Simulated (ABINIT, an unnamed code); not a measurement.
# Mo (Im-3m): electron-phonon coupling, part 2 of 6

Aim: phonons of metallic Mo (Im-3m) and how strongly they couple to the electrons.

ABINIT 10.8.3; DFT PBE, scalar-relativistic, plane waves, PseudoDojo norm-conserving pseudopotentials.

So far. Step 3 (Relaxation): The volume changes by +1.4 % in this run and stands +1.4 % from the first cell. Step 4 (Ground state): The cell stands at -0.57 GPa: the relaxation ran with a smoothed and higher cutoff, and the difference is a stress of the finite basis. The relaxed cell has a = 3.162 Å (conventional setting).

## 5. Zone-centre response

At q = 0 one unit cell holds all displacements. The response is solved for single atoms along the cell's directions, and symmetry skips those that follow from others. The crystal is treated as a metal, which screens a static field, so no field response is asked.

File dfpt_gamma.abi:

```

# common to the responses
getwfk_filepath "gso_WFK"
kptopt 2
nqpt 1
qpt 0.0 0.0 0.0
asr 0
chneut 0

# displacements
rfphon 1
rfatpol 1 1
rfdir 1 1 1
tolvrs 1.0d-10
prtwf 0
prtpot 1

# basis, mesh and filling
ecut 36.0
ngkpt 16 16 16
nshiftk 1
shiftk 0.0 0.0 0.0
istwfk *1
occopt 7
tsmear 0.01
nband 13
nstep 100
diemac 1000000.0
prtebands 0
prtgsr 0

# cell and atoms
acell 5.174157669 5.174157669 5.174157669
rprim 
    -0.5773502692 0.5773502692 0.5773502692
    0.5773502692 -0.5773502692 0.5773502692
    0.5773502692 0.5773502692 -0.5773502692
ntypat 1
znucl 42
natom 1
typat 1
xred 
    0.0 0.0 0.0
pp_dirpath "./pseudo"
pseudos "Mo.upf"
```

Command:

```bash
> OMP_NUM_THREADS=1 mpirun -n 16 abinit dfpt_gamma.abi > dfpt_gamma.log
```

Numbers of over 12 decimals in the logs are rounded to 6 here.

dfpt_gamma.abo, the main output file:

```text
[banners, grids, parts of the stress and lines that vanish by symmetry left out]
- input  file    -> dfpt_gamma.abi
- output file    -> dfpt_gamma.abo
- root for input  files -> dfpt_gammai
- root for output files -> dfpt_gammao

 Symmetries : space group Im -3 m (#229); Bravais cI (body-center cubic)
================================================================================
 Values of the parameters that define the memory need of the present run (RF).
     intxc =       0      iscf =       7    lmnmax =       6     lnmax =       6
     mgfft =      30  mpssoang =       3    mqgrid =    3001     natom =       1
  nloc_mem =       1    nspden =       1   nspinor =       1    nsppol =       1
      nsym =      48    n1xccc =    2501    ntypat =       1    occopt =       7
   xclevel =       2
-    mband =          13        mffmem =           1         mkmem =         129
-   mkqmem =         129        mk1mem =         129           mpw =        1144
      nfft =       27000          nkpt =        2052
- my_mband =          13
================================================================================
================================================================================

--------------------------------------------------------------------------------
------------- Echo of variables that govern the present computation ------------
--------------------------------------------------------------------------------
-
- outvars: echo of selected default values
-   iomode0 =  0 , fftalg0 =312 , wfoptalg0 =  0
-
- outvars: echo of global parameters not present in the input file
-  max_nthreads =    1
-
 -outvars: echo values of preprocessed input variables --------
            acell      5.1741576690E+00  5.1741576690E+00  5.1741576690E+00 Bohr
              amu      9.59400000E+01
              asr           0
           chneut           0
             ecut      3.60000000E+01 Hartree
-          fftalg         312
           istwfk        1    0    0    0    0    0    0    0    1    0
                         0    0    0    0    0    0    0    0    0    0
                         0    0    0    0    0    0    0    0    0    0
                         0    0    0    0    0    0    0    0    0    0
                         0    0    0    0    0    0    0    0    0    0
                       outvar_i_n : Printing only first  50 k-points.
              ixc     -101130
              kpt      0.00000000E+00  0.00000000E+00  0.00000000E+00
                       6.25000000E-02  0.00000000E+00  0.00000000E+00
                       1.25000000E-01  0.00000000E+00  0.00000000E+00
                       1.87500000E-01  0.00000000E+00  0.00000000E+00
                       [...]
                       outvar_i_n : Printing only first  50 k-points.
           kptopt           2
         kptrlatt       16    0    0      0   16    0      0    0   16
          kptrlen      8.27865227E+01
P           mkmem         129
P          mkqmem         129
P          mk1mem         129
            natom           1
            nband          13
           nbdbuf           2
            ngfft          30      30      30
             nkpt        2052
             nqpt           1
            nstep         100
             nsym          48
           ntypat           1
              occ      2.000000  2.000000  2.000000  2.000000  2.000000  2.000000
                       2.000000  0.000000  0.000000  0.000000  0.000000  0.000000
                       0.000000
                       2.000000  2.000000  2.000000  2.000000  2.000000  2.000000
                       [...]
                       prtocc : prtvol=0, do not print more k-points.
           occopt           7
        optdriver           1
        prtebands           0
           prtgsr           0
           prtpot           1
            prtwf           0
           rfphon           1
            rprim     -5.7735026920E-01  5.7735026920E-01  5.7735026920E-01
                       5.7735026920E-01 -5.7735026920E-01  5.7735026920E-01
                       5.7735026920E-01  5.7735026920E-01 -5.7735026920E-01
          spgroup         229
           symrel      1  0  0   0  1  0   0  0  1      -1  0  0   0 -1  0   0  0 -1
                      -1 -1 -1   0  0  1   0  1  0       1  1  1   0  0 -1   0 -1  0
                       0  1  0   1  0  0  -1 -1 -1       0 -1  0  -1  0  0   1  1  1
                       0  0  1  -1 -1 -1   1  0  0       0  0 -1   1  1  1  -1  0  0
                       [...]
           tolvrs      1.00000000E-10
            typat      1
              wtk        0.00024    0.00049    0.00049    0.00049    0.00049    0.00049
                         0.00049    0.00049    0.00024    0.00049    0.00049    0.00049
                         0.00049    0.00049    0.00049    0.00049    0.00049    0.00049
                         0.00049    0.00049    0.00049    0.00049    0.00049    0.00049
                       [...]
                       outvars : Printing only first  50 k-points.
            znucl       42.00000

================================================================================

 chkinp: Checking input parameters for consistency.

================================================================================
== DATASET  1 ==================================================================
-   mpi_nproc: 16, omp_nthreads: 1 (-1 if OMP is not activated)

--- !DatasetInfo
iteration_state: {dtset: 1, }
dimensions: {natom: 1, nkpt: 2052, mband: 13, nsppol: 1, nspinor: 1, nspden: 1, mpw: 1144, }
cutoff_energies: {ecut:  36.0, pawecutdg:  -1.0, }
electrons: {nelect:   1.40000000E+01, charge:   0.00000000E+00, occopt:   7.00000000E+00, tsmear:   1.00000000E-02, }
meta: {optdriver: 1, rfphon: 1, }
...

 mkfilename: getwfk from: gso_WFK

 Real(R)+Recip(G) space primitive vectors, cartesian coordinates (Bohr,Bohr^-1):
 R(1)= -2.9873013  2.9873013  2.9873013  G(1)=  0.0000000  0.1673751  0.1673751
 R(2)=  2.9873013 -2.9873013  2.9873013  G(2)=  0.1673751  0.0000000  0.1673751
 R(3)=  2.9873013  2.9873013 -2.9873013  G(3)=  0.1673751  0.1673751  0.0000000
 Unit cell volume ucvol=  1.0663434E+02 bohr^3
 Angles (23,13,12)=  1.09471221E+02  1.09471221E+02  1.09471221E+02 degrees
 setup1 : take into account q-point for computing boxcut.

 getcut: wavevector=  0.0000  0.0000  0.0000  ngfft=  30  30  30
         ecut(hartree)=     36.000   => boxcut(ratio)=   2.14667

--- Pseudopotential description ------------------------------------------------
- pspini: atom type   1  psp file is ./pseudo/Mo.upf

   2.23397132E+02                                ecore*ucvol(ha*bohr**3)
--------------------------------------------------------------------------------

 ==>  initialize data related to q vector <==

 The list of irreducible perturbations for this q vector is:
    1)    idir= 1    ipert=   1

================================================================================

 The perturbation idir=   2  ipert=   1 is
 symmetric of a previously calculated perturbation.
 So, its SCF calculation is not needed.

 The perturbation idir=   3  ipert=   1 is
 symmetric of a previously calculated perturbation.
 So, its SCF calculation is not needed.

--------------------------------------------------------------------------------
 Perturbation wavevector (in red.coord.)   0.000000  0.000000  0.000000
 Perturbation : displacement of atom   1   along direction   1
 Found     6 symmetries that leave the perturbation invariant.
 symkpt : the number of k-points, thanks to the symmetries,
 is reduced to   417 .

--------------------------------------------------------------------------------

--------------------------------------------------------------------------------

 dfpt_looppert : total number of electrons, from k and k+q
  fully or partially occupied states are    1.400000E+01 and    1.400000E+01.
 Initialisation of the first-order wave-functions :
  ireadwf=   0

--- !BeginCycle
iteration_state: {dtset: 1, }
solver: {iscf: 7, nstep: 100, nline: 4, wfoptalg: 0, }
tolerances: {tolvrs: 1.00E-10, }
...

     iter   2DEtotal(Ha)        deltaE(Ha) residm    vres2
-ETOT  1  0.638992     -1.861E+03 6.696E+00 8.014E+02
 ETOT  2  1.76734548227202E-02 -6.213E-01 6.612E-02 3.451E+01
 ETOT  3 -1.36125015018962E-03 -1.903E-02 1.214E-03 1.948E+00
 ETOT  4 -2.24686418432185E-03 -8.856E-04 2.339E-04 3.215E-03
 ETOT  5 -2.24843548739528E-03 -1.571E-06 9.299E-06 1.727E-05
 ETOT  6 -2.24843957170862E-03 -4.084E-09 5.029E-07 4.035E-08
 ETOT  7 -2.24843956261367E-03  9.095E-12 6.097E-08 1.540E-10
 ETOT  8 -2.24843954851650E-03  1.410E-11 3.553E-09 1.444E-11

 At SCF step    8       vres2   =  1.44E-11 < tolvrs=  1.00E-10 =>converged.
================================================================================

 ----iterations are completed or convergence reached----

 Mean square residual over all n,k,spin=   17.084E-13; max=  35.528E-10

 Thirteen components of 2nd-order total energy (hartree) are
 1,2,3: 0th-order hamiltonian combined with 1st-order wavefunctions
     kin0=   1.53042122E+03 eigvalue=   4.77491229E+01  local=  -1.18963662E+03
 4,5,6: 1st-order hamiltonian combined with 1st and 0th-order wfs
 loc psp =  -1.75926896E+03  Hartree=   4.37992241E+02     xc=  -1.16448019E+02
 note that "loc psp" includes a xc core correction that could be resolved
 7,8,9: eventually, occupation + non-local contributions
    edocc=   2.43105692E+02     enl0=   9.08137077E+02   enl1=  -1.96337246E+03
 1-9 gives the relaxation energy (to be shifted if some occ is /=2.0)
   erelax=  -1.86132071E+03
 10,11,12 Non-relaxation  contributions : frozen-wavefunctions and Ewald
 fr.local=   8.99124194E+02 fr.nonlo=   9.81684281E+02  Ewald=   0.00000000E+00
 13,14 Frozen wf xc core corrections (1) and (2)
 frxc 1  =  -5.99827701E+01  frxc 2 =   4.04927583E+01
 Resulting in :
 2DEtotal=   -0.2248439549E-02 Ha. Also 2DEtotal=   -0.611831570054E-01 eV
    (2DErelax=   -1.8613207118E+03 Ha. 2DEnonrelax=    1.8613184633E+03 Ha)
    (  non-var. 2DEtotal :   -2.2486399486E-03 Ha)

================================================================================

 ---- first-order wavefunction calculations are completed ----

 ==> Compute Derivative Database <==

  2nd-order matrix (non-cartesian coordinates, masses not included,
   asr not included )
     j1       j2             matrix element
  dir pert dir pert     real part     imaginary part

   1    1   1    1        -0.0022486414         0.0000000000
   1    1   2    1         0.0007495471         0.0000000000
   1    1   3    1         0.0007495471         0.0000000000
   1    1   2    3         0.0000000000         0.0000000000
   1    1   3    3         0.0000000000         0.0000000000

   2    1   1    1         0.0007495471         0.0000000000
   2    1   2    1        -0.0022486414         0.0000000000
   2    1   3    1         0.0007495471         0.0000000000
   2    1   1    3         0.0000000000         0.0000000000
   2    1   3    3         0.0000000000         0.0000000000

   3    1   1    1         0.0007495471         0.0000000000
   3    1   2    1         0.0007495471         0.0000000000
   3    1   3    1        -0.0022486414         0.0000000000
   3    1   1    3         0.0000000000         0.0000000000
   3    1   2    3         0.0000000000         0.0000000000

   1    3   2    1         0.0000000000         0.0000000000
   1    3   3    1         0.0000000000         0.0000000000

   2    3   1    1         0.0000000000         0.0000000000
   2    3   3    1         0.0000000000         0.0000000000

   3    3   1    1         0.0000000000         0.0000000000
   3    3   2    1         0.0000000000         0.0000000000

  Dynamical matrix, in cartesian coordinates,
   if specified in the inputs, asr has been imposed
     j1       j2             matrix element
  dir pert dir pert     real part    imaginary part

   1    1   1    1        -0.0000839926         0.0000000000
   1    1   2    1        -0.0000000000         0.0000000000
   1    1   3    1         0.0000000000         0.0000000000

   2    1   1    1        -0.0000000000         0.0000000000
   2    1   2    1        -0.0000839926         0.0000000000
   2    1   3    1         0.0000000000         0.0000000000

   3    1   1    1         0.0000000000         0.0000000000
   3    1   2    1         0.0000000000         0.0000000000
   3    1   3    1        -0.0000839926         0.0000000000

  Phonon wavevector (reduced coordinates) :  0.00000  0.00000  0.00000
 Phonon energies in Hartree :
  -2.191495E-05 -2.191495E-05 -2.191495E-05
 Phonon frequencies in cm-1    :
- -4.809776E+00 -4.809776E+00 -4.809776E+00

== END DATASET(S) ==============================================================
================================================================================

 -outvars: echo values of variables after computation
            acell      5.1741576690E+00  5.1741576690E+00  5.1741576690E+00 Bohr
           etotal     -2.2484395485E-03
            fcart      0.0000000000E+00  0.0000000000E+00  0.0000000000E+00
           strten      0.0000000000E+00  0.0000000000E+00  0.0000000000E+00
================================================================================
```

With one atom there are acoustic modes alone, which should vanish; they come out at 4.81 cm⁻¹ in size, the error that the sum rule removes later.

## 6. Linear response on the mesh

Linear response treats each wavevector of the 4×4×4 mesh in the unit cell; the first-order potentials are kept for the electron-phonon matrix elements.

File dfpt_q.abi:

```
ndtset 7

# wavevectors
qpt1 0.25 0.0 0.0
qpt2 0.5 0.0 0.0
qpt3 0.25 0.25 0.0
qpt4 0.25 0.25 0.25
qpt5 -0.25 0.25 0.25
qpt6 0.5 0.5 0.25
qpt7 0.5 0.5 0.5

# displacements
getwfk_filepath "gso_WFK"
getwfq_filepath "gso_WFK"
kptopt 3
nqpt 1
rfphon 1
rfatpol 1 1
rfdir 1 1 1
tolvrs 1.0d-10
prtwf 0
prtpot 1

# basis, mesh and filling
ecut 36.0
ngkpt 16 16 16
nshiftk 1
shiftk 0.0 0.0 0.0
istwfk *1
occopt 7
tsmear 0.01
nband 13
nstep 100
diemac 1000000.0
prtebands 0
prtgsr 0

# cell and atoms
acell 5.174157669 5.174157669 5.174157669
rprim 
    -0.5773502692 0.5773502692 0.5773502692
    0.5773502692 -0.5773502692 0.5773502692
    0.5773502692 0.5773502692 -0.5773502692
ntypat 1
znucl 42
natom 1
typat 1
xred 
    0.0 0.0 0.0
pp_dirpath "./pseudo"
pseudos "Mo.upf"
```

Command:

```bash
> OMP_NUM_THREADS=1 mpirun -n 16 abinit dfpt_q.abi > dfpt_q.log
```

dfpt_q.abo, the main output file:

```text
[banners, grids, parts of the stress and lines that vanish by symmetry left out]
- input  file    -> dfpt_q.abi
- output file    -> dfpt_q.abo
- root for input  files -> dfpt_qi
[...]
DATASET    1 : space group Im -3 m (#229); Bravais cI (body-center cubic)
[...]
nfft =       27000          nkpt =        4096
[...]
DATASET    2 : space group Im -3 m (#229); Bravais cI (body-center cubic)
[...]
nfft =       27000          nkpt =        4096
[...]
DATASET    3 : space group Im -3 m (#229); Bravais cI (body-center cubic)
[...]
nfft =       27000          nkpt =        4096
[...]
DATASET    4 : space group Im -3 m (#229); Bravais cI (body-center cubic)
[...]
nfft =       27000          nkpt =        4096
[...]
DATASET    5 : space group Im -3 m (#229); Bravais cI (body-center cubic)
[...]
nfft =       27000          nkpt =        4096
[...]
DATASET    6 : space group Im -3 m (#229); Bravais cI (body-center cubic)
[...]
nfft =       27000          nkpt =        4096
[...]
DATASET    7 : space group Im -3 m (#229); Bravais cI (body-center cubic)
[...]
nfft =       27000          nkpt =        4096
[...]
== DATASET  1 ==================================================================
[...]
cutoff_energies: {ecut:  36.0, pawecutdg:  -1.0, }
[...]
Perturbation : displacement of atom   1   along direction   1
[...]
-ETOT  1   17.677821551877     -2.240E+03 6.712E+00 3.129E+05
 ETOT  2   93.960374995331      7.628E+01 3.409E-01 1.918E+06
 ETOT  3   3.016185     -9.094E+01 1.189E-01 3.688E+03
 ETOT  4   2.833118     -1.831E-01 4.796E-03 2.208E+00
 ETOT  5   2.832873     -2.449E-04 2.916E-04 6.316E-01
[...]
At SCF step   12       vres2   =  1.37E-13 < tolvrs=  1.00E-10 =>converged.
[...]
Perturbation : displacement of atom   1   along direction   2
[...]
-ETOT  1   2.158594     -1.875E+03 6.577E+00 7.886E+02
[...]
At SCF step   12       vres2   =  6.07E-14 < tolvrs=  1.00E-10 =>converged.
[...]
Phonon wavevector (reduced coordinates) :  0.25000  0.00000  0.00000
 Phonon energies in Hartree :
[...]
Phonon frequencies in cm-1    :
-  1.131046E+02  1.305556E+02  1.931904E+02
[...]
== DATASET  2 ==================================================================
[...]
cutoff_energies: {ecut:  36.0, pawecutdg:  -1.0, }
[...]
Perturbation : displacement of atom   1   along direction   1
[...]
-ETOT  1   6.552310     -2.235E+03 6.976E+00 8.085E+03
[...]
At SCF step   10       vres2   =  1.34E-11 < tolvrs=  1.00E-10 =>converged.
[...]
Perturbation : displacement of atom   1   along direction   2
[...]
-ETOT  1   3.719037     -1.890E+03 6.693E+00 7.230E+02
[...]
At SCF step    9       vres2   =  1.08E-11 < tolvrs=  1.00E-10 =>converged.
[...]
Phonon wavevector (reduced coordinates) :  0.50000  0.00000  0.00000
 Phonon energies in Hartree :
[...]
Phonon frequencies in cm-1    :
-  1.467300E+02  1.926810E+02  2.584339E+02
[...]
== DATASET  3 ==================================================================
[...]
cutoff_energies: {ecut:  36.0, pawecutdg:  -1.0, }
[...]
Perturbation : displacement of atom   1   along direction   1
[...]
-ETOT  1   5.727719     -2.049E+03 6.797E+00 8.070E+03
[...]
Perturbation : displacement of atom   1   along direction   3
[...]
-ETOT  1   4.007044     -1.890E+03 6.637E+00 9.246E+02
[...]
Phonon wavevector (reduced coordinates) :  0.25000  0.25000  0.00000
 Phonon energies in Hartree :
[...]
Phonon frequencies in cm-1    :
-  1.822731E+02  1.961231E+02  2.326213E+02
[...]
== DATASET  4 ==================================================================
[...]
cutoff_energies: {ecut:  36.0, pawecutdg:  -1.0, }
[...]
Perturbation : displacement of atom   1   along direction   1
[...]
-ETOT  1   4.854124     -2.063E+03 6.813E+00 8.412E+02
[...]
Phonon wavevector (reduced coordinates) :  0.25000  0.25000  0.25000
 Phonon energies in Hartree :
[...]
Phonon frequencies in cm-1    :
-  2.086524E+02  2.086524E+02  2.086524E+02
[...]
== DATASET  5 ==================================================================
[...]
cutoff_energies: {ecut:  36.0, pawecutdg:  -1.0, }
[...]
Perturbation : displacement of atom   1   along direction   1
[...]
-ETOT  1   7.509447     -2.060E+03 6.763E+00 3.744E+04
[...]
Phonon wavevector (reduced coordinates) : -0.25000  0.25000  0.25000
 Phonon energies in Hartree :
[...]
Phonon frequencies in cm-1    :
-  1.463489E+02  1.463489E+02  2.359378E+02
[...]
== DATASET  6 ==================================================================
[...]
cutoff_energies: {ecut:  36.0, pawecutdg:  -1.0, }
[...]
Perturbation : displacement of atom   1   along direction   1
[...]
-ETOT  1   5.242807     -2.139E+03 6.651E+00 2.713E+03
[...]
Perturbation : displacement of atom   1   along direction   3
[...]
-ETOT  1   5.395640     -1.985E+03 8.690E+00 4.105E+03
[...]
At SCF step   11       vres2   =  8.25E-11 < tolvrs=  1.00E-10 =>converged.
[...]
Phonon wavevector (reduced coordinates) :  0.50000  0.50000  0.25000
 Phonon energies in Hartree :
[...]
Phonon frequencies in cm-1    :
-  1.709181E+02  2.129202E+02  2.305381E+02
[...]
== DATASET  7 ==================================================================
[...]
cutoff_energies: {ecut:  36.0, pawecutdg:  -1.0, }
[...]
Perturbation : displacement of atom   1   along direction   1
[...]
-ETOT  1   3.557080     -2.064E+03 8.211E+00 2.798E+02
[...]
ETOT 10   3.099347      1.364E-11 2.763E-09 1.412E-09
 ETOT 11   3.099347      3.774E-11 4.889E-11 4.381E-14
 At SCF step   11       vres2   =  4.38E-14 < tolvrs=  1.00E-10 =>converged.
[...]
Phonon wavevector (reduced coordinates) :  0.50000  0.50000  0.50000
 Phonon energies in Hartree :
[...]
Phonon frequencies in cm-1    :
-  1.785664E+02  1.785664E+02  1.785664E+02
[...]
fcart7     0.0000000000E+00  0.0000000000E+00  0.0000000000E+00
       
================================================================================
```

Read from the output:

* lowest mode on the q mesh (acoustic ones at the zone centre apart): 113.1 cm⁻¹

Frequencies (cm⁻¹) before the sum rule at the irreducible wavevectors but Γ, which is solved apart; negative means imaginary. Frequencies by wavevector:

```
  q (fractions)  star  mode 1  mode 2  mode 3
       0.25 0 0    12   113.1   130.6   193.2
        0.5 0 0     6   146.7   192.7   258.4
    0.25 0.25 0    24   182.3   196.1   232.6
 0.25 0.25 0.25     2   208.7   208.7   208.7
-0.25 0.25 0.25     6   146.3   146.3   235.9
   0.5 0.5 0.25    12   170.9   212.9   230.5
    0.5 0.5 0.5     1   178.6   178.6   178.6
```

(Part 2 of 6 ends here.)

[Host names and launcher messages were left out of these logs when they were recorded.]

[Logs are printed without paths, hosts, clocks, repeated set-up lines and the standing remarks that a program may print on its own settings, such as how far it seeks lower states.]

[Hosts, paths, dates, database ids (printed as entryN), source tags and the programs' standing remarks are cut or masked in the printed files.]
